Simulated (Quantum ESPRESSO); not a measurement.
# KClO2: valence-band photoemission, part 3 of 16

Wanted: projected DOS of KClO2, weighted into photoemission and X-ray emission spectra, at several levels of theory.

Quantum ESPRESSO 7.5; DFT, PBEsol, plane waves, ultrasoft GBRV pseudopotentials, scalar-relativistic (the session's first sound run).

So far. Step 2 (The base run: self-consistent run): At this level the gap is 2.19 eV on the k-mesh of the self-consistent run, which can miss the band edges.

**4. Projected DOS and spectra**

projwfc.x splits the states by atom and shell, which the spectra need, since each shell has its own cross section.

projwfc.in reads:

```
&projwfc
  prefix = 'pes'
  outdir = './tmp'
  filpdos = 'pes'
  ngauss = 0
  degauss = 0.00735
  DeltaE = 0.05
  Emin = -23.59
  Emax = 18.41
/
```

Command:

```bash
$ OMP_NUM_THREADS=1 mpirun -n 4 projwfc.x -nk 4 -in projwfc.in > projwfc.out
```

The program printed:

```text
[banner, memory and clock lines left out]
Program PROJWFC v.7.5 starts

          URL

     ./tmp/pes.save/

     IMPORTANT: XC functional enforced from input :
     Exchange-correlation= PBESOL
                           (   1   4  10   8   0   0   0)
     Any further DFT definition will be discarded
     Please, verify this is what you really want

     G-vector sticks info

     Check: negative core charge=   -0.000002

     negative rho (up, down):  2.570E-02 0.000E+00

     Gaussian broadening (read from input): ngauss,degauss=   0    0.007350

     Calling projwave ....

  Problem Sizes
  natomwfc =           40
  nbnd     =           48
  nkstot   =           84
  npwx     =         4198
  nkb      =          124

     Atomic states used for projection
     (read from pseudopotential files):

     state #   1: atom   1 (K  ), wfc  1 (l=0 m= 1)
     state #   2: atom   1 (K  ), wfc  2 (l=1 m= 1)
     state #   3: atom   1 (K  ), wfc  2 (l=1 m= 2)
     state #   4: atom   1 (K  ), wfc  2 (l=1 m= 3)
     state #   5: atom   1 (K  ), wfc  3 (l=0 m= 1)
     state #   6: atom   1 (K  ), wfc  4 (l=1 m= 1)
     state #   7: atom   1 (K  ), wfc  4 (l=1 m= 2)
     state #   8: atom   1 (K  ), wfc  4 (l=1 m= 3)
     state #   9: atom   2 (K  ), wfc  1 (l=0 m= 1)
     state #  10: atom   2 (K  ), wfc  2 (l=1 m= 1)
     state #  11: atom   2 (K  ), wfc  2 (l=1 m= 2)
     state #  12: atom   2 (K  ), wfc  2 (l=1 m= 3)
     state #  13: atom   2 (K  ), wfc  3 (l=0 m= 1)
     state #  14: atom   2 (K  ), wfc  4 (l=1 m= 1)
     state #  15: atom   2 (K  ), wfc  4 (l=1 m= 2)
     state #  16: atom   2 (K  ), wfc  4 (l=1 m= 3)
     state #  17: atom   3 (Cl ), wfc  1 (l=0 m= 1)
     state #  18: atom   3 (Cl ), wfc  2 (l=1 m= 1)
     state #  19: atom   3 (Cl ), wfc  2 (l=1 m= 2)
     state #  20: atom   3 (Cl ), wfc  2 (l=1 m= 3)
     state #  21: atom   4 (Cl ), wfc  1 (l=0 m= 1)
     state #  22: atom   4 (Cl ), wfc  2 (l=1 m= 1)
     state #  23: atom   4 (Cl ), wfc  2 (l=1 m= 2)
     state #  24: atom   4 (Cl ), wfc  2 (l=1 m= 3)
     state #  25: atom   5 (O  ), wfc  1 (l=0 m= 1)
     state #  26: atom   5 (O  ), wfc  2 (l=1 m= 1)
     state #  27: atom   5 (O  ), wfc  2 (l=1 m= 2)
     state #  28: atom   5 (O  ), wfc  2 (l=1 m= 3)
     state #  29: atom   6 (O  ), wfc  1 (l=0 m= 1)
     state #  30: atom   6 (O  ), wfc  2 (l=1 m= 1)
     state #  31: atom   6 (O  ), wfc  2 (l=1 m= 2)
     state #  32: atom   6 (O  ), wfc  2 (l=1 m= 3)
     state #  33: atom   7 (O  ), wfc  1 (l=0 m= 1)
     state #  34: atom   7 (O  ), wfc  2 (l=1 m= 1)
     state #  35: atom   7 (O  ), wfc  2 (l=1 m= 2)
     state #  36: atom   7 (O  ), wfc  2 (l=1 m= 3)
     state #  37: atom   8 (O  ), wfc  1 (l=0 m= 1)
     state #  38: atom   8 (O  ), wfc  2 (l=1 m= 1)
     state #  39: atom   8 (O  ), wfc  2 (l=1 m= 2)
     state #  40: atom   8 (O  ), wfc  2 (l=1 m= 3)

 k =   0.0000000000  0.0000000000  0.0000000000
==== e(   1) =   -24.56710 eV ====
     psi = 0.488*[#   1]+0.488*[#   9]+0.012*[#   5]+0.012*[#  13]
    |psi|^2 = 1.000
==== e(   2) =   -24.53076 eV ====
     psi = 0.497*[#   1]+0.497*[#   9]
    |psi|^2 = 1.000
==== e(   3) =   -18.65282 eV ====
     psi = 0.182*[#  17]+0.182*[#  21]+0.093*[#  25]+0.093*[#  29]+0.093*[#  33]
          +0.093*[#  37]+0.060*[#   5]+0.060*[#  13]+0.020*[#  20]+0.020*[#  24]
          +0.016*[#  27]+0.016*[#  31]+0.016*[#  35]+0.016*[#  39]+0.007*[#  28]
          +0.007*[#  32]+0.007*[#  36]+0.007*[#  40]+0.002*[#   1]+0.002*[#   9]

    |psi|^2 = 0.994
==== e(   4) =   -18.63346 eV ====
     psi = 0.167*[#  17]+0.167*[#  21]+0.088*[#   6]+0.088*[#  14]+0.086*[#  25]
          +0.086*[#  29]+0.086*[#  33]+0.086*[#  37]+0.022*[#  20]+0.022*[#  24]
          +0.017*[#  27]+0.017*[#  31]+0.017*[#  35]+0.017*[#  39]+0.007*[#  28]
          +0.007*[#  32]+0.007*[#  36]+0.007*[#  40]
    |psi|^2 = 0.994
==== e(   5) =   -15.03001 eV ====
     psi = 0.189*[#  25]+0.189*[#  29]+0.189*[#  33]+0.189*[#  37]+0.097*[#  19]
          +0.097*[#  23]+0.005*[#  27]+0.005*[#  31]+0.005*[#  35]+0.005*[#  39]
          +0.005*[#  28]+0.005*[#  32]+0.005*[#  36]+0.005*[#  40]
    |psi|^2 = 0.988
==== e(   6) =   -15.03000 eV ====
     psi = 0.190*[#  25]+0.190*[#  29]+0.190*[#  33]+0.190*[#  37]+0.096*[#  19]
          +0.096*[#  23]+0.005*[#  27]+0.005*[#  31]+0.005*[#  35]+0.005*[#  39]
          +0.004*[#  28]+0.004*[#  32]+0.004*[#  36]+0.004*[#  40]
    |psi|^2 = 0.989
==== e(   7) =    -8.71544 eV ====
     psi = 0.261*[#   2]+0.261*[#  10]+0.107*[#  17]+0.107*[#  21]+0.040*[#  25]
          +0.040*[#  29]+0.040*[#  33]+0.040*[#  37]+0.012*[#   6]+0.012*[#  14]
          +0.010*[#  27]+0.010*[#  31]+0.010*[#  35]+0.010*[#  39]+0.009*[#  20]
          +0.009*[#  24]+0.004*[#  28]+0.004*[#  32]+0.004*[#  36]+0.004*[#  40]
          +0.003*[#   4]+0.003*[#  12]
    |psi|^2 = 1.000
==== e(   8) =    -8.26016 eV ====
     psi = 0.211*[#  17]+0.211*[#  21]+0.106*[#  25]+0.106*[#  29]+0.106*[#  33]
          +0.106*[#  37]+0.035*[#  20]+0.035*[#  24]+0.010*[#  27]+0.010*[#  31]
          +0.010*[#  35]+0.010*[#  39]+0.009*[#  28]+0.009*[#  32]+0.009*[#  36]
          +0.009*[#  40]+0.002*[#   5]+0.002*[#  13]
    |psi|^2 = 0.998
==== e(   9) =    -8.14286 eV ====
     psi = 0.484*[#   4]+0.484*[#  12]+0.005*[#   8]+0.005*[#  16]+0.003*[#   2]
          +0.003*[#  10]+0.003*[#  20]+0.003*[#  24]+0.002*[#  27]+0.002*[#  31]
          +0.002*[#  35]+0.002*[#  39]
    |psi|^2 = 1.000
==== e(  10) =    -8.09941 eV ====
     psi = 0.489*[#   3]+0.489*[#  11]+0.005*[#   7]+0.005*[#  15]+0.001*[#  28]
          +0.001*[#  32]+0.001*[#  36]+0.001*[#  40]+0.001*[#  27]+0.001*[#  31]
          +0.001*[#  35]+0.001*[#  39]
    |psi|^2 = 1.000
==== e(  11) =    -8.07357 eV ====
     psi = 0.479*[#   4]+0.479*[#  12]+0.012*[#   2]+0.012*[#  10]+0.009*[#   8]
          +0.009*[#  16]
    |psi|^2 = 1.000
==== e(  12) =    -8.06106 eV ====
     psi = 0.488*[#   3]+0.488*[#  11]+0.010*[#   7]+0.010*[#  15]
    |psi|^2 = 1.000
==== e(  13) =    -7.98317 eV ====
     psi = 0.470*[#   2]+0.470*[#  10]+0.013*[#   6]+0.013*[#  14]+0.012*[#   4]
          +0.012*[#  12]+0.002*[#  26]+0.002*[#  30]+0.002*[#  34]+0.002*[#  38]

    |psi|^2 = 1.000
==== e(  14) =    -7.73251 eV ====
     psi = 0.218*[#   2]+0.218*[#  10]+0.110*[#  17]+0.110*[#  21]+0.064*[#  25]
          +0.064*[#  29]+0.064*[#  33]+0.064*[#  37]+0.030*[#  20]+0.030*[#  24]
[...]
|psi|^2 = 0.999
==== e(  15) =    -3.32165 eV ====
     psi = 0.237*[#  20]+0.237*[#  24]+0.094*[#  27]+0.094*[#  31]+0.094*[#  35]
[...]
+0.001*[#   9]
    |psi|^2 = 0.993
==== e(  16) =    -3.30774 eV ====
[...]
+0.001*[#  35]+0.001*[#  39]
[...]
+0.006*[#  10]
[...]
psi = 0.489*[#   3]+0.489*[#  11]+0.010*[#   7]+0.010*[#  15]
[...]
+0.001*[#  36]+0.001*[#  40]
[...]
+0.002*[#  31]+0.002*[#  35]+0.002*[#  39]
[...]
+0.046*[#  25]+0.046*[#  29]+0.046*[#  33]+0.046*[#  37]
[...]
+0.047*[#  25]+0.047*[#  29]+0.047*[#  33]+0.047*[#  37]
[...]
+0.002*[#  38]
[...]
+0.001*[#   9]
[...]
+0.001*[#   5]+0.001*[#  13]
[...]
+0.002*[#  14]
[...]
+0.001*[#   8]+0.001*[#  12]+0.001*[#  16]
[...]
psi = 0.241*[#  26]+0.241*[#  30]+0.241*[#  34]+0.241*[#  38]
[...]
+0.001*[#  26]+0.001*[#  30]+0.001*[#  34]+0.001*[#  38]
[...]
+0.004*[#   3]+0.004*[#  11]+0.003*[#  19]+0.003*[#  23]
[...]
+0.001*[#   7]+0.001*[#  11]+0.001*[#  15]
[...]
+0.151*[#  38]+0.007*[#   5]+0.007*[#  13]
[...]
+0.002*[#  15]
[...]
+0.009*[#  25]+0.009*[#  29]+0.009*[#  33]+0.009*[#  37]
[...]
+0.002*[#   1]+0.002*[#   9]
[...]
+0.002*[#  28]+0.002*[#  32]+0.002*[#  36]+0.002*[#  40]
[...]
psi = 0.002*[#   7]+0.002*[#  15]+0.002*[#  19]+0.002*[#  23]
[...]
psi = 0.007*[#   7]+0.007*[#  15]
[...]
+0.001*[#  33]+0.001*[#  37]
[...]
+0.003*[#  38]
[...]
psi = 0.002*[#  26]+0.002*[#  30]+0.002*[#  34]+0.002*[#  38]
[...]
+0.002*[#  12]
[...]
k =   0.0000000000  0.0000000000  0.2001593032
[...]
+0.001*[#  13]
[...]
psi = 0.480*[#   1]+0.480*[#   9]+0.018*[#   6]+0.018*[#  14]
[...]
+0.002*[#   1]+0.002*[#   9]
[...]
+0.001*[#   1]+0.001*[#   9]
[...]
+0.001*[#  35]+0.001*[#  39]
[...]
psi = 0.489*[#   3]+0.489*[#  11]+0.006*[#   7]+0.006*[#  15]
[...]
psi = 0.489*[#   3]+0.489*[#  11]+0.008*[#   7]+0.008*[#  15]
[...]
+0.001*[#  33]+0.001*[#  37]
[...]
psi = 0.011*[#   7]+0.011*[#  15]
[...]
psi = 0.018*[#   7]+0.018*[#  15]
[...]
psi = 0.009*[#   6]+0.009*[#  14]+0.002*[#   8]+0.002*[#  16]
[...]
k =   0.0000000000  0.0000000000 -0.3002389548
[...]
psi = 0.471*[#   1]+0.471*[#   9]+0.028*[#   6]+0.028*[#  14]
[...]
psi = 0.471*[#   1]+0.471*[#   9]+0.028*[#   6]+0.028*[#  14]
[...]
psi = 0.489*[#   3]+0.489*[#  11]+0.007*[#   7]+0.007*[#  15]
[...]
psi = 0.489*[#   3]+0.489*[#  11]+0.007*[#   7]+0.007*[#  15]
[...]
psi = 0.020*[#   7]+0.020*[#  15]
[...]
psi = 0.020*[#   7]+0.020*[#  15]
[...]
k =   0.0900958732  0.0867743664  0.0000000000
[...]
psi = 0.241*[#  26]+0.241*[#  30]+0.241*[#  34]+0.241*[#  38]
[...]
k =   0.0900958732  0.0867743664  0.1000796516
[...]
psi = 0.241*[#  26]+0.241*[#  30]+0.241*[#  34]+0.241*[#  38]
[...]
k =   0.0900958732  0.0867743664  0.2001593032
[...]
+0.004*[#   5]+0.004*[#  13]+0.003*[#   4]+0.003*[#  12]
[...]
+0.001*[#  27]+0.001*[#  31]+0.001*[#  35]+0.001*[#  39]
[...]
+0.002*[#   2]+0.002*[#  10]+0.001*[#   7]+0.001*[#  15]
[...]
+0.001*[#  32]+0.001*[#  36]+
[... cut ...]
#   8]+0.140*[#  16]+0.014*[#  26]
[...]
+0.001*[#  25]+0.001*[#  29]+0.001*[#  33]+0.001*[#  37]
[...]
+0.001*[#   3]+0.001*[#  11]
[...]
+0.001*[#  36]+0.001*[#  40]+0.001*[#   1]+0.001*[#   9]
[...]
+0.002*[#  34]+0.002*[#  38]+0.002*[#  18]+0.002*[#  22]
[...]
k =  -0.0000000000 -0.5206461983  0.2001593032
[...]
+0.002*[#   6]+0.002*[#  14]
[...]
+0.002*[#   5]+0.002*[#  13]
[...]
+0.005*[#  40]+0.002*[#   3]+0.002*[#  11]
[...]
+0.010*[#  36]+0.010*[#  40]+0.003*[#   5]+0.003*[#  13]
[...]
+0.001*[#  39]+0.001*[#   5]+0.001*[#  13]
[...]
+0.001*[#  31]+0.001*[#  35]+0.001*[#  39]
[...]
+0.012*[#  15]
[...]
+0.001*[#   1]+0.001*[#   9]
[...]
+0.001*[#  25]+0.001*[#  29]+0.001*[#  33]+0.001*[#  37]
[...]
+0.001*[#  33]+0.001*[#  37]
[...]
+0.014*[#  15]+0.004*[#   3]+0.004*[#  11]
[...]
+0.005*[#  15]+0.002*[#   3]+0.002*[#  11]
[...]
+0.001*[#  37]
[...]
+0.001*[#  29]+0.001*[#  33]+0.001*[#  37]
[...]
+0.001*[#   4]+0.001*[#  12]
[...]
+0.001*[#   4]+0.001*[#  12]
[...]
+0.007*[#  39]
[...]
+0.001*[#  38]
[...]
+0.008*[#  39]
[...]
+0.001*[#  38]
[...]
==== e(  34) =    11.27398 eV ====
     psi = 0.122*[#   8]+0.122*[#  16]+0.040*[#   5]+0.040*[#  13]+0.007*[#  17]
[...]
+0.001*[#  37]+0.001*[#  20]+0.001*[#  24]
    |psi|^2 = 0.409
==== e(  35) =    11.85225 eV ====
     psi = 0.088*[#   5]+0.088*[#  13]+0.068*[#   6]+0.068*[#  14]+0.018*[#   8]
[...]
+0.002*[#  38]
    |psi|^2 = 0.415
==== e(  36) =    12.07449 eV ====
     psi = 0.171*[#   5]+0.171*[#  13]+0.067*[#   8]+0.067*[#  16]+0.014*[#   6]
[...]
|psi|^2 = 0.618
==== e(  37) =    12.41566 eV ====
     psi = 0.091*[#   8]+0.091*[#  16]+0.055*[#   5]+0.055*[#  13]+0.019*[#   6]
[...]
+0.002*[#  30]+0.002*[#  34]+0.002*[#  38]
    |psi|^2 = 0.453
==== e(  38) =    12.93907 eV ====
     psi = 0.146*[#   6]+0.146*[#  14]+0.007*[#   1]+0.007*[#   9]+0.003*[#  28]
[...]
+0.001*[#  33]+0.001*[#  37]
    |psi|^2 = 0.349
==== e(  39) =    12.99801 eV ====
     psi = 0.161*[#   7]+0.161*[#  15]+0.020*[#  19]+0.020*[#  23]+0.006*[#  28]
          +0.006*[#  32]+0.006*[#  36]+0.006*[#  40]+0.005*[#  27]+0.005*[#  31]
          +0.005*[#  35]+0.005*[#  39]+0.002*[#  25]+0.002*[#  29]+0.002*[#  33]
          +0.002*[#  37]+0.001*[#  26]+0.001*[#  30]+0.001*[#  34]+0.001*[#  38]

    |psi|^2 = 0.416
==== e(  40) =    13.18711 eV ====
     psi = 0.215*[#   7]+0.215*[#  15]+0.011*[#  19]+0.011*[#  23]+0.005*[#  27]
          +0.005*[#  31]+0.005*[#  35]+0.005*[#  39]+0.004*[#  26]+0.004*[#  30]
          +0.004*[#  34]+0.004*[#  38]+0.003*[#  28]+0.003*[#  32]+0.003*[#  36]
          +0.003*[#  40]+0.002*[#  25]+0.002*[#  29]+0.002*[#  33]+0.002*[#  37]

    |psi|^2 = 0.505
==== e(  41) =    13.52512 eV ====
     psi = 0.073*[#   7]+0.073*[#  15]+0.003*[#  19]+0.003*[#  23]+0.003*[#  27]
          +0.003*[#  31]+0.003*[#  35]+0.003*[#  39]+0.002*[#  26]+0.002*[#  30]
          +0.002*[#  34]+0.002*[#  38]+0.001*[#  25]+0.001*[#  29]+0.001*[#  33]
          +0.001*[#  37]
    |psi|^2 = 0.182
==== e(  42) =    13.59375
```

It took 2.8 s on 4 MPI ranks of Arm Neoverse V1, shared host.

This step gave:

| Property | Result |
| --- | --- |
| zero of energy | valence-band maximum |
| gap from the DOS mesh | 2.192 eV |
| share of occupied states in no projected shell | 0.0103 of the occupied states in the window |

The DOS has structure finer than the step of the table below, so its rows give means over 1 eV, whole bins alone (the curve runs from -25.2 to 9.34 eV). Peaks (eV: height): total -23.4: 17.9, -19.9: 18.3, -12.9: 39.9, -3.4: 13.1; O 2p -8.1: 3.8, -7.0: 4.8, -3.2: 12.2, -0.6: 5.38; K 3p -12.9: 37.9; Cl 3p -19.9: 3.69, -8.1: 2.62, -7.0: 5.33, -0.6: 3.02; O 2s -23.4: 6.88, -19.9: 13.2, -13.5: 2.55.

DOS against E, zero at the valence-band maximum; means over each step; 7 of 8 lines; values in states/eV/cell:

```
E (eV)   total     O 2p     K 3p    Cl 3p     O 2s     K 4p   Cl 3s
   -24   0.187   0.0182   7.0e-5  0.00854   0.0705   0.0158  0.0679
   -23    3.81    0.382  0.00143    0.182     1.47    0.284    1.42
   -22       0        0        0        0        0        0       0
   -21       0        0        0        0        0        0       0
   -20    4.00    0.152  0.00686    0.808     2.89   0.0784  7.0e-4
   -19  6.5e-4   2.5e-5        0   1.3e-4   4.9e-4   3.8e-6       0
   -18       0        0        0        0        0        0       0
   -17       0        0        0        0        0        0       0
   -16       0        0        0        0        0        0       0
   -15       0        0        0        0        0        0       0
   -14    2.05    0.173    0.352    0.158    0.653   0.0473   0.651
   -13    13.8    0.286     11.3    0.224    0.971    0.115   0.895
   -12   0.139  0.00261   0.0911  0.00512   0.0210   6.6e-4  0.0181
   -11       0        0        0        0        0        0       0
   -10       0        0        0        0        0        0       0
    -9       0        0        0        0        0        0       0
    -8    4.02     1.93        0     1.34    0.493    0.173  0.0180
    -7    7.79     3.14        0     3.81    0.486    0.168  0.0703
    -6   0.189   0.0693        0    0.116   1.3e-4  0.00179  1.1e-4
    -5       0        0        0        0        0        0       0
    -4    1.80     1.49        0   0.0617  0.00701   0.0734  0.0438
    -3    10.1     9.24        0    0.174   0.0176    0.204   0.100
    -2   0.114    0.106        0  0.00296   3.9e-4  0.00140  9.4e-4
    -1    2.62     1.61        0    0.888  0.00185   0.0342  2.9e-4
     0    1.38    0.833        0    0.493   5.3e-4  0.00838  9.9e-5
     1       0        0        0        0        0        0       0
     2   0.614    0.197        0    0.225   0.0516   0.0466  0.0242
     3    3.91     1.25        0     1.39    0.302    0.216   0.162
     4    3.13     1.02        0     1.18    0.176    0.173  0.0894
     5    1.59    0.342        0    0.244   0.0296    0.296   0.136
     6    3.01    0.237        0   0.0853   0.0434    0.633   0.133
     7    6.34    0.222        0    0.117   0.0515     1.14  0.0377
     8    6.17    0.202        0   0.0996   0.0588     1.50  0.0558
```

Simulated valence spectra by photon energy, shown to 13 eV, since a deeper line would dwarf them at some energies; the 100 % can be that line's tail at the edge; this run's widths, added to any smearing of the DOS itself: Gaussian 0.3 eV, Lorentzian 0.1 eV. The intensity by binding energy, zero at the valence-band maximum; values in % of the maximum within 13 eV:

```
binding energy (eV)  21.2 eV  150 eV  1486.7 eV  8047.8 eV
               -1.0    0.421   0.136     0.0394     0.0403
               -0.5    0.892   0.274     0.0765     0.0654
                0.0     8.18    2.37      0.658      0.428
                0.5     56.8    16.5       4.49       2.85
                1.0     16.1    4.73       1.25      0.801
                1.5     1.73   0.558      0.124      0.119
                2.0     2.24   0.775      0.121      0.150
                2.5     26.4    9.25       1.03       1.26
                3.0     93.6    32.9       3.15       3.38
                3.5     72.9    25.9       4.21       9.26
                4.0     7.36    2.62      0.464      0.968
                4.5     1.45   0.515      0.120      0.195
                5.0     1.01   0.352      0.115      0.165
                5.5     1.15   0.386      0.158      0.209
                6.0     2.48   0.760      0.346      0.405
                6.5     36.9    10.1       4.51       4.10
                7.0     96.8    29.7       14.6       18.7
                7.5     49.5    17.0       8.48       12.2
                8.0     49.9    18.1       8.87       12.9
                8.5     4.88    1.79      0.897       1.28
                9.0    0.971   0.407      0.237      0.343
                9.5    0.513   0.272      0.186      0.271
               10.0    0.331   0.246      0.195      0.285
               10.5    0.236   0.275      0.245      0.354
               11.0    0.179   0.374      0.360      0.510
               11.5        -   0.642      0.649      0.885
               12.0        -    1.71       1.77       2.31
               12.5        -    29.9       31.0       38.4
```

Maxima picked by a test of local sharpness, so broad peaks and shoulders can be missing; peaks within 0.45 eV of a curve's cut are left out. Valence peaks, by row:

```
photon energy (eV)  binding energy (eV)  height (% of the maximum within 13 eV)  main shell  its share (%)
              21.2                7.985                                   51.33       Cl 3p          51.52
              21.2                6.985                                   98.06       Cl 3p          64.25
              21.2                3.185                                     100        O 2p          97.55
              21.2               0.5853                                   62.23        O 2p          54.03
               150                23.34                                    32.7        O 2s          58.08
               150                19.89                                    41.1        O 2s          85.08
               150                13.44                                   27.18        O 2s          38.56
               150                12.84                                     100        K 3p          92.82
               150                7.985                                   18.65        O 2p          46.77
               150                6.985                                   30.07       Cl 3p          45.38
               150                3.185                                   35.26        O 2p          97.08
               150               0.5853                                   18.05        O 2p          65.38
              1487                23.34                                   49.77       Cl 3s          54.82
              1487                19.89                                   42.77        O 2s          91.92
              1487                13.49                                   36.78       Cl 3s          43.74
              1487                12.84                                     100        K 3p          90.32
              1487                7.985                                   9.135        O 2s          49.91
              1487                6.985                                   14.83       Cl 3p          59.24
              1487                3.385                                   4.705        O 2p          44.38
              1487               0.5853                                   4.895       Cl 3p          81.44
              8048                23.34                                   166.5       Cl 3s          72.12
              8048                19.89                                   86.02        O 2s          97.12
              8048                13.49                                   103.1       Cl 3s          68.71
              8048                12.79                                     100        K 3p          67.01
              8048                7.935                                   13.28        O 2s          72.47
              8048                6.985                                      19        O 2s          47.24
              8048                3.435                                    9.93       Cl 3s          81.75
```

(Part 3 of 16 ends here.)

[Logs are printed without paths, hosts, clocks, repeated set-up lines and the standing remarks that a program may print on its own settings, such as how far it seeks lower states.]

[Hosts, paths, dates, database ids (printed as entryN), source tags and the programs' standing remarks are cut or masked in the printed files.]

[Maps of the electrostatic potential energy from the unnamed code leave out the sawtooth potential of an applied field or a dipole correction, so their vacuum need not be flat; work functions include it.]

[Peak lists hold at most the 14 tallest peaks of each spectrum; further lines can be left out.]
